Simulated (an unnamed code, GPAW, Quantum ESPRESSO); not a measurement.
# Monolayer T-TiS2: surface electronic structure, part 8 of 8

Aim: the bands that angle-resolved photoemission would see on monolayer T-TiS2, and the vacuum level.

unnamed code, Quantum ESPRESSO 7.5 and GPAW 26.7.0; DFT, LDA, plane-wave PAW, default files, scalar-relativistic (the session's first sound run).

So far, work function, upper face (eV): 5.96 in steps 3, 4, 6 and 9.

### 10. GPAW with atomic orbitals

This step: DFT, LDA, PAW datasets of GPAW, numerical atomic orbitals (LCAO), scalar-relativistic (GPAW 26.7.0).

An atomic-orbital basis pays off in large cells; this run shows what it costs in accuracy.

run.py

```python
import json
import numpy as np
from ase import Atoms
from ase.parallel import paropen
from gpaw import GPAW, PW, FermiDirac, Mixer, MixerDif, setup_paths

atoms = Atoms(['S', 'Ti', 'S'],
              cell=[[3.276645, -0.0, -0.0], [-1.638322, 2.837657, 0.0], [-0.0, 0.0, 17.803164]],
              scaled_positions=[[0.666667, 0.333333, 0.580177], [0.333333, 0.666667, 0.499967], [-0.0, -0.0, 0.419758]],
              pbc=(True, True, True))
params = dict(mode='lcao',
              xc='LDA',
              kpts={'size': (12, 12, 1), 'gamma': True},
              occupations=FermiDirac(0.05),
              nbands=-8,
              maxiter=200,
              txt='gs.txt',
              basis='dzp',
              h=0.2,
              mixer=Mixer(0.05, 8, 80))
atoms.calc = calc = GPAW(**params)
atoms.get_potential_energy()
ef = calc.get_fermi_level()
nk, ns = len(calc.get_ibz_k_points()), calc.get_number_of_spins()
out = dict(free=atoms.get_potential_energy(force_consistent=True), ef=ef, nel=calc.get_number_of_electrons(), cell=atoms.cell[:], frac=atoms.get_scaled_positions(wrap=False),
           eig=[[calc.get_eigenvalues(k, s) for k in range(nk)] for s in range(ns)], forces=atoms.get_forces(apply_constraint=False))
out['v'] = calc.get_electrostatic_potential().mean(axis=(0, 1))
out['site_potential'] = calc.get_atomic_electrostatic_potentials()
dos = calc.dos(shift_fermi_level=False)
e = ef + np.arange(-30, 12, 0.05)
out['e'], out['dos'] = e - ef, dos.raw_dos(e, width=0.15)
kpts = [[0.333333, 0.333333, 0.0], [0.316667, 0.316667, 0.0], [0.3, 0.3, 0.0], [0.283333, 0.283333, 0.0], ..., [0.35, 0.3, 0.0]]  # list cut here
bands = calc.fixed_density(kpts=kpts, symmetry='off', txt='bands.txt')
out['band_e'] = [[bands.get_eigenvalues(k, s) for k in range(len(kpts))] for s in range(ns)]
bands.write('bands.gpw', mode='all')
with paropen('out.json', 'w') as f:
    json.dump(out, f, default=lambda a: a.tolist())
```

Started as:

```
$ OMP_NUM_THREADS=1 mpirun -n 4 gpaw python run.py > run.log
```

Numbers of over 12 decimals in the logs are rounded to 6 here.

The program printed:

```text
__  _  _
 | _ |_)|_||  |
 |__||  | ||/\| - 26.7.0

units:  Angstrom and eV
cores:  4
OpenMP: True

Versions:

Paths:

Git-hashes:

OMP_NUM_THREADS: 1

Environment variables:
  GPAW_CPUPY:          False
  GPAW_DEBUG:          False
  GPAW_MPI_BACKEND:    cgpaw
  GPAW_MPI_OPTIONS:    None
  GPAW_NO_C_EXTENSION: False
  GPAW_NO_GPU_MPI:     False
  GPAW_TRACE:          False
  GPAW_USE_GPUS:       False

Input parameters:
  mode=LCAO(),
  basis={'default': 'dzp'},
  h=0.2,
  kpts=MonkhorstPack(size=(12, 12, 1), gamma=True),
  maxiter=200,
  mixer=Pulay(name='pulay', nmaxold=8, beta=0.05, weight=80, sigma=0.015, g_ss=None),
  nbands=-8,
  occupations=Occupations(name='fermi-dirac', width=0.05, fixmagmom=False),
  xc=XC(name='LDA')

            S
         Ti

       S

Atoms  # Å, Bohr magnetons
|   | symbol |         x |        y |         z |    initial magnetic moments |
|---|--------|-----------|----------|-----------|-----------------------------|
| 0 |      S |  1.638324 | 0.945885 | 10.328986 | ( 0.0000,  0.0000,  0.0000) |
| 1 |     Ti | -0.000001 | 1.891772 |  8.900994 | ( 0.0000,  0.0000,  0.0000) |
| 2 |      S |  0.000000 | 0.000000 |  7.473021 | ( 0.0000,  0.0000,  0.0000) |

Unit cell  # Å
| periodic |         x |         y |         z |   lengths |     angles |
|----------|-----------|-----------|-----------|-----------|------------|
|      yes |  3.276645 | -0.000000 | -0.000000 |  3.276645 |  90.000000 |
|      yes | -1.638322 |  2.837657 |  0.000000 |  3.276644 |  90.000000 |
|      yes | -0.000000 |  0.000000 | 17.803164 | 17.803164 | 120.000000 |

Number of symmetries: 1
Symmetry operations  # r_c * U_cc + t_c -> r_c
|   | kind |            matrix            |
|---|------|------------------------------|
| 0 |  E   |  1, 0, 0,  0, 1, 0,  0, 0, 1 |

BZ-sampling:
  Number of BZ points: 144
  Number of IBZ points: 74

  Monkhorst-Pack size: [12, 12, 1]
  Monkhorst-Pack shift: [0.041667, 0.041667, 0.0]

K-points  # in reciprocal-cell coordinates
|     |                                coordinates |     weight |
|-----|--------------------------------------------|------------|
|   0 | ( -0.00000000,  -0.00000000,   0.00000000) | 0.00694444 |
|   1 | ( -0.00000000,   0.08333333,   0.00000000) | 0.01388889 |
|   2 | ( -0.00000000,   0.16666667,   0.00000000) | 0.01388889 |
|   3 | ( -0.00000000,   0.25000000,   0.00000000) | 0.01388889 |
|   4 | ( -0.00000000,   0.33333333,   0.00000000) | 0.01388889 |
|   5 | ( -0.00000000,   0.41666667,   0.00000000) | 0.01388889 |
|   6 | ( -0.00000000,   0.50000000,   0.00000000) | 0.00694444 |
|   7 | (  0.08333333,  -0.41666667,   0.00000000) | 0.01388889 |
|   8 | (  0.08333333,  -0.33333333,   0.00000000) | 0.01388889 |
|   9 | (  0.08333333,  -0.25000000,   0.00000000) | 0.01388889 |
| ... |                                            |            |
[...]
basis functions: 55
Spin-components: 1 (collinear spins)
Bands:           20
Projectors:      16
Spin-degeneracy: 2
Datatype:        <class 'complex'>

  Storage: CPU
  Wave functions: 1_302_400 bytes (325_600 per core)

Parallelization:
  kpt:    4
  domain: 1
  band:   1

Density:
  Valence electrons: 24.0
  Components: 1
  Grid points: [16 16 88]
  Charge: 0.0  # |e|

Potential:
  Grid points: [16 16 88]

species:
  S:
    name:    Sulfur
    Z:       16.0
    valence: 6
    core:    10
    charge:  0.0  # [|e|]
    file:    S.LDA.gz
    compensation charges:
      type: gauss
      rc: 0.24  # [Å]
      lmax: 2
    cutoffs:
      filter: 1.77  # [Å]
      core: 1.66  # [Å]
    projectors
    | kind |    occ | energy [eV] | rcut [Å] |
    |------|--------|-------------|----------|
    |   3s |  2.000 |     -17.278 |    0.974 |
    |   3p |  4.000 |      -7.106 |    0.979 |
    |    s |        |       9.933 |    0.974 |
    |    p |        |      20.105 |    0.979 |
    |    d |        |       0.000 |    0.900 |

    LCAO basis set for S:
      Name: dzp
      File: S.dzp.basis.gz
      Number of radial functions: 5
      Number of spherical harmonics: 13
        l=0, rc=5.5156 Bohr: 3s-sz confined orbital
        l=1, rc=6.9375 Bohr: 3p-sz confined orbital
        l=0, rc=3.0469 Bohr: 3s-dz split-valence wave
        l=1, rc=3.9375 Bohr: 3p-dz split-valence wave
        l=2, rc=6.9375 Bohr: d-type Gaussian polarization
      Number of RI-basis functions 0

  Ti:
    name:    Titanium
    Z:       22.0
    valence: 12
    core:    10
    charge:  0.0  # [|e|]
    file:    Ti.LDA.gz
    compensation charges:
      type: gauss
      rc: 0.38  # [Å]
      lmax: 2
    cutoffs:
      filter: 2.23  # [Å]
      core: 1.02  # [Å]
    projectors
    | kind |    occ | energy [eV] | rcut [Å] |
    |------|--------|-------------|----------|
    |   3s |  2.000 |     -62.257 |    1.270 |
    |   4s |  2.000 |      -4.593 |    1.270 |
    |   3p |  6.000 |     -38.791 |    1.058 |
    |   4p |  0.000 |      -1.536 |    1.058 |
    |   3d |  2.000 |      -4.463 |    1.058 |
    |    d |        |      22.748 |    1.058 |

    LCAO basis set for Ti:
      Name: dzp
      File: Ti.dzp.basis.gz
      Number of radial functions: 11
      Number of spherical harmonics: 29
        l=0, rc=3.4375 Bohr: 3s-sz confined orbital
[...]
|  73 | (  0.50000000,   0.50000000,   0.00000000) | 0.00694444 |

basis functions: 55
Spin-components: 1 (collinear spins)
Bands:           20
Projectors:      16
Spin-degeneracy: 2
Datatype:        <class 'complex'>

  Storage: CPU
  Wave functions: 1_302_400 bytes (325_600 per core)

Parallelization:
  kpt:    4
  domain: 1
  band:   1

Density:
  Valence electrons: 24.0
  Components: 1
  Grid points: [16 16 88]
  Charge: 0.0  # |e|

Potential:
  Grid points: [16 16 88]

species:
  S:
    name:    Sulfur
    Z:       16.0
    valence: 6
    core:    10
    charge:  0.0  # [|e|]
    file:    S.LDA.gz
    compensation charges:
      type: gauss
      rc: 0.24  # [Å]
      lmax: 2
    cutoffs:
      filter: 1.77  # [Å]
      core: 1.66  # [Å]
    projectors
    | kind |    occ | energy [eV] | rcut [Å] |
    |------|--------|-------------|----------|
    |   3s |  2.000 |     -17.278 |    0.974 |
    |   3p |  4.000 |      -7.106 |    0.979 |
    |    s |        |       9.933 |    0.974 |
    |    p |        |      20.105 |    0.979 |
    |    d |        |       0.000 |    0.900 |

    LCAO basis set for S:
      Name: dzp
      File: S.dzp.basis.gz
      Number of radial functions: 5
      Number of spherical harmonics: 13
        l=0, rc=5.5156 Bohr: 3s-sz confined orbital
        l=1, rc=6.9375 Bohr: 3p-sz confined orbital
        l=0, rc=3.0469 Bohr: 3s-dz split-valence wave
        l=1, rc=3.9375 Bohr: 3p-dz split-valence wave
        l=2, rc=6.9375 Bohr: d-type Gaussian polarization
      Number of RI-basis functions 0

  Ti:
    name:    Titanium
    Z:       22.0
    valence: 12
    core:    10
    charge:  0.0  # [|e|]
    file:    Ti.LDA.gz
    compensation charges:
      type: gauss
      rc: 0.38  # [Å]
      lmax: 2
    cutoffs:
      filter: 2.23  # [Å]
      core: 1.02  # [Å]
    projectors
    | kind |    occ | energy [eV] | rcut [Å] |
    |------|--------|-------------|----------|
    |   3s |  2.000 |     -62.257 |    1.270 |
    |   4s |  2.000 |      -4.593 |    1.270 |
    |   3p |  6.000 |     -38.791 |    1.058 |
    |   4p |  0.000 |      -1.536 |    1.058 |
    |   3d |  2.000 |      -4.463 |    1.058 |
    |    d |        |      22.748 |    1.058 |

    LCAO basis set for Ti:
      Name: dzp
      File: Ti.dzp.basis.gz
      Number of radial functions: 11
      Number of spherical harmonics: 29
        l=0, rc=3.4375 Bohr: 3s-sz confined orbital
        l=0, rc=9.9062 Bohr: 4s-sz confined orbital
        l=1, rc=3.8906 Bohr: 3p-sz confined orbital
        l=1, rc=13.1094 Bohr: 4p-sz confined orbital
        l=2, rc=6.6250 Bohr: 3d-sz confined orbital
        l=0, rc=2.1406 Bohr: 3s-dz split-valence wave
        l=0, rc=6.0156 Bohr: 4s-dz split-valence wave
        l=1, rc=2.3125 Bohr: 3p-dz split-valence wave
        l=1, rc=8.1094 Bohr: 4p-dz split-valence wave
        l=2, rc=3.8594 Bohr: 3d-dz split-valence wave
        l=1, rc=9.9062 Bohr: p-type Gaussian polarization
      Number of RI-basis functions 0

Reference energy: -44823.116946  # eV

eigensolver:
  <gpaw.new.lcao.eigensolver.LCAOEigensolver object at 0x10e74a2b6120>
density mixing:
  Pulay-Mixer
  Linear mixing parameters: 0.05
  Old densities: 8
  Fourier metric: weight=80, sigma=0.015

occupation numbers:
  Fermi-Dirac:
    width: 0.0500  # eV

FastPoissonSolver using
    Stencil: 8*3+1=25 point O(h^6) finite-difference Laplacian
    FFT axes: [np.int64(0), np.int64(1), np.int64(2)]
    FST axes: []

xc functional:
  name: None
interpolation: tri-quintic # 5. degree polynomial

convergence criteria:
- Maximum [total energy] change in last 3 cyles: 0.0005 eV / valence electron
- Maximum integral of absolute [dens]ity change: 0.0001 electrons / valence electron
- Maximum integral of absolute [eigenst]ate change: 4e-08 eV^2 / valence electron
maximum number of iterations: 200

SCF iterations
|iter     |      energy | eigst |  dens |
|---------|-------------|-------|-------|
|iter:   1|  -20.565473 |      c|       |
|iter:   2|  -20.452957 |      c| -1.19 |
|iter:   3|  -20.187280 |      c| -1.24 |
|iter:   4|  -20.133436 |      c| -1.46 |
|iter:   5|  -20.129968 |      c| -1.68 |
|iter:   6|  -20.119645 |      c| -1.70 |
|iter:   7|  -20.122999c|      c| -2.52 |
|iter:   8|  -20.119497c|      c| -2.29 |
|iter:   9|  -20.118898c|      c| -2.64 |
|iter:  10|  -20.118830c|      c| -3.01 |
|iter:  11|  -20.118729c|      c| -3.15 |
|iter:  12|  -20.118724c|      c| -4.17c|

Converged in 12 steps
Energy contributions relative to reference atoms: (reference = -44823.116946)

Energy contributions:
  Kinetic:          29.154135
  Coulomb:         -29.191093
  Zero:              0.226583
  External:          0.000000
  Xc:              -20.305726
  Entropy:          -0.005246
  Spinorbit:         0.000000
  ----------------------------
  Free energy:     -20.121347
  Extrapolated:    -20.118724

dipole moment: (-5.763310, -8.791192, -0.000015)  # |e|*Ang

Fermi level: -1.975
Eigenvalues  # (at kpt = [-0.000, -0.000, 0.000])
| band index |      eig [eV] | occ [0-2] |
|------------|---------------|-----------|
|          0 |       -58.649 |     2.000 |
|        ... |               |           |
|          2 |       -35.173 |     2.000 |
|          3 |       -35.170 |     2.000 |
|          4 |       -15.821 |     2.000 |
|          5 |       -14.499 |     2.000 |
|          6 |        -6.907 |     2.000 |
|          7 |        -4.631 |     2.000 |
|          8 |        -4.630 |     2.000 |
|          9 |        -3.538 |     2.000 |
|         10 |        -1.525 |     0.000 |
[...]
|         14 |        -0.796 |     0.000 |
|         15 |         2.194 |     0.000 |
|         16 |         2.196 |     0.000 |
|         17 |         4.872 |     0.000 |
|        ... |               |           |
|         19 |         5.802 |     0.000 |

No gap
No difference between direct/indirect transitions

Forces  # eV/Ang
|        x |        y |        z |
|----------|----------|----------|
|  0.00030 | -0.00012 |  0.23403 |  # S    0
| -0.00001 |  0.00000 |  0.00240 |  # Ti   1
| -0.00033 |  0.00014 | -0.24830 |  # S    2

```

This step gave:

| Quantity | Value |
| --- | --- |
| free energy | -20.12 eV |
| Fermi energy | -1.975 eV |
| work function, upper face | 5.957 eV |
| work function, lower face | 5.957 eV |
| DOS at the Fermi level | 0.637 states/eV/cell |

A(k,E), total over k along the path and E. Zero: Fermi level.

Values in eV⁻¹, 12 rows by 16 columns, each cell a mean:
```
0.44 0.80 1.18 1.30 1.39 2.12 2.88 2.54 1.26 0.53 0.25 0.19 0.18 0.50 1.06 0.50
0.10 0.11 0.15 0.23 0.30 0.80 2.54 1.67 0.57 0.93 1.09 1.05 1.02 0.82 0.16 0.10
0.08 0.09 0.15 0.49 1.06 1.67 0.39 1.11 1.57 0.93 0.43 0.43 0.46 0.18 0.09 0.08
0.14 0.24 0.94 1.06 1.76 1.47 1.04 1.18 1.56 1.58 1.93 1.34 1.21 0.72 0.19 0.14
1.29 1.29 0.89 1.74 1.11 0.46 0.64 0.50 0.88 0.80 0.66 1.18 1.28 1.81 1.69 1.29
2.24 2.40 2.37 1.07 1.16 1.60 1.97 1.89 1.15 1.52 1.15 1.76 1.99 2.08 2.23 2.24
0.74 1.15 1.07 1.71 1.10 0.63 0.20 0.33 1.03 1.20 1.62 0.70 0.49 0.49 0.99 0.77
2.63 1.79 1.98 1.45 1.24 0.56 0.26 0.35 0.95 1.49 1.46 1.15 1.10 1.11 1.21 2.48
0.52 0.68 0.26 0.14 0.19 0.70 0.97 0.89 0.37 0.15 0.47 0.97 0.46 0.68 1.12 0.63
0.09 0.09 0.07 0.05 0.05 0.07 0.08 0.07 0.06 0.05 0.07 0.31 0.86 0.66 0.19 0.09
0.04 0.04 0.03 0.03 0.03 0.03 0.03 0.03 0.03 0.03 0.03 0.05 0.07 0.07 0.05 0.04
0.03 0.02 0.02 0.02 0.02 0.02 0.02 0.02 0.02 0.02 0.02 0.03 0.03 0.03 0.03 0.03
```
Columns: k along the path (Å⁻¹) from 0 to 3.02; rows upwards: E (eV) from -7.7 to 1.29.

Peaks of A(k,E) at the labelled points: for each region the eleven nearest the zero at most, each over 6 % of that point's highest, and the highest may be left out; weight and spread sum the levels within three half widths or 0.3 eV, so near peaks share levels. Peaks of the spectral function, the first 40 of 44 rows:

```tsv
point	weight on	E (eV)	A (1/eV)	weight near the peak	rms spread of levels (eV)
K	total	-4.44	5.043	3	0.099
K	total	-2.8	2.87	3	0.166
K	total	-2.46	4.613	3	0.166
K	top	-4.44	1.521	0.932	0.101
K	top	-2.8	1.076	0.996	0.173
K	top	-2.46	1.398	0.996	0.173
K	middle	-4.44	0.913	0.487	0.082
K	middle	-2.46	1.201	0.591	0.084
Γ	total	-4.94	2.146	1	0
Γ	total	-2.66	4.311	2	0
Γ	total	-1.56	2.253	1	0
Γ	total	0.56	6.511	4	0.086
Γ	total	1.18	2.596	1	0
Γ	top	-4.94	0.561	0.262	0
Γ	top	-2.66	0.87	0.401	0
Γ	top	-1.56	0.689	0.311	0
Γ	top	0.46	1.819	0.928	0.063
Γ	top	1.18	0.595	0.237	0
Γ	middle	-4.94	0.812	0.379	0
Γ	middle	-2.66	1.638	0.765	0
Γ	middle	-1.56	0.369	0.152	0
Γ	middle	0.62	2.767	1.337	0.044
Γ	middle	1.16	0.722	0.248	0
M	total	-5.62	2.171	1	0
M	total	-4.34	2.214	1	0
M	total	-3.04	2.594	2	0.163
M	total	-2.72	2.62	2	0.163
M	total	-1.94	2.333	1	0
M	total	-1.14	2.268	1	0
M	total	0.02	2.203	1	0
M	top	-5.62	0.653	0.3	0
M	top	-4.34	0.8	0.365	0
M	top	-3.04	0.716	0.546	0.163
M	top	-2.72	0.717	0.546	0.163
M	top	-1.94	0.744	0.322	0
M	top	-1.14	0.791	0.355	0
M	top	0.02	0.475	0.214	0
M	middle	-5.62	0.407	0.188	0
M	middle	-4.34	0.248	0.106	0
M	middle	-3.04	0.778	0.532	0.16
```

From the Fermi level. Planar mean, electrostatic potential against z:

```tsv
z (Å)	planar mean, electrostatic potential (eV)
0	5.96
1	5.96
2	5.96
3	5.96
4	5.96
5	5.95
6	5.55
7	-4.12
8	-6.87
9	-15.1
10	-10.9
11	0.265
12	5.76
13	5.95
14	5.96
15	5.96
16	5.96
17	5.96
```

The DOS has structure finer than the step of the table below, so its rows give means over 1 eV, whole bins alone (the curve runs from -15.2 to 7.05 eV). Peaks (eV: height): -12.1: 4.71, -4.3: 4.97, -2.8: 4.98, -1.6: 2.89, 1.9: 5.23, 3.5: 3.50, 4.0: 3.37.

DOS against E, zero at the Fermi level; means over each step:

E (eV), DOS (states/eV/cell) and a bar:
```
      -14       0.19 ##
      -13       0.79 #######
      -12       3.01 #########################
      -11       0.00 
      -10       0.00 
       -9       0.00 
       -8       0.00 
       -7       0.00 
       -6       0.10 #
       -5       1.38 ###########
       -4       2.65 ######################
       -3       3.46 #############################
       -2       2.49 #####################
       -1       1.73 ##############
        0       0.73 ######
        1       1.79 ###############
        2       3.63 ##############################
        3       1.05 #########
        4       2.58 #####################
        5       0.40 ###
        6       0.02
```

Levels are drawn here with a half width of 0.15 eV, so heights of A(k,E) don't compare between steps with other widths.

### 11. One cell, several programs

Same cell, functional and SCF mesh; potentials, basis and cutoffs are each program's own. Levels count from each run's own zero. The LCAO run uses a double-zeta polarised basis, which isn't converged: its levels can miss those of plane waves by tenths of an eV or more, filled ones included.

```tsv
quantity	unnamed code	QE	GPAW	GPAW LCAO
work function, upper face (eV)	5.96	5.96	5.96	5.96
level at K (eV)	-4.39	-4.40	-4.40	-4.45
level at K (eV)	-4.19	-4.19	-4.19	-4.24
level at K (eV)	-2.77	-2.77	-2.77	-2.81
level at K (eV)	-2.43	-2.44	-2.43	-2.46
level at Γ (eV)	-1.58	-1.58	-1.59	-1.56
level at Γ (eV)	0.43	0.43	0.43	0.45
level at Γ (eV)	0.64	0.64	0.64	0.62
level at Γ (eV)	1.11	1.11	1.11	1.18
level at M (eV)	-2.67	-2.67	-2.66	-2.72
level at M (eV)	-1.93	-1.93	-1.93	-1.93
level at M (eV)	-1.09	-1.10	-1.10	-1.13
level at M (eV)	0.01	0.01	0.01	0.01
```

### 12. What came out

```
work function : 5.96 eV
```

What this shows: The Fermi level of monolayer T-TiS2 lies 5.96 eV below the vacuum. At 21.2 eV the valence spectrum has its highest listed peaks within 10.4 eV at 1.6 eV (S 3p), 2.6 eV (S 3p) and 4.2 eV (S 3p). At 1486.7 eV the valence spectrum has its highest listed peaks within 13 eV at 1.6 eV (S 3p), 2.7 eV (S 3p), 4.2 eV (S 3p) and 12.1 eV (S 3s). The shell named is the one with most of the intensity, cross sections included, not always the one with most states there. In the main run, from 1486.7 eV towards hard X-rays the S 3s share grows by 23 points, as its cross section falls more slowly with photon energy than those of the shells it gains on. The plane-wave programs agree on the work function, upper face to 0.01 eV. Over the 12 levels in this table, those of QE differ from the unnamed code's by 0.002 eV on average and 0.004 eV at most, matching each to the nearest level within 0.3 eV. Over the 12 levels in this table, those of GPAW differ from the unnamed code's by 0.004 eV on average and 0.007 eV at most, matching each to the nearest level within 0.3 eV. Over the 12 levels in this table, those of GPAW LCAO differ from the unnamed code's by 0.034 eV on average and 0.068 eV at most, matching each to the nearest level within 0.3 eV. The run has no spin polarisation and ends without a clear gap; magnetic or distorted states weren't searched for. The structure comes from a computed Materials Project entry, not from a measurement. Small or evenly spaced maxima in the DOS and spectra can be ripples of the k-mesh.

[Logs are printed without paths, hosts, clocks, repeated set-up lines and the standing remarks that a program may print on its own settings, such as how far it seeks lower states.]

[Hosts, paths, dates, database ids (printed as entryN), source tags and the programs' standing remarks are cut or masked in the printed files.]

[Maps of the electrostatic potential energy from the unnamed code leave out the sawtooth potential of an applied field or a dipole correction, so their vacuum need not be flat; work functions include it.]
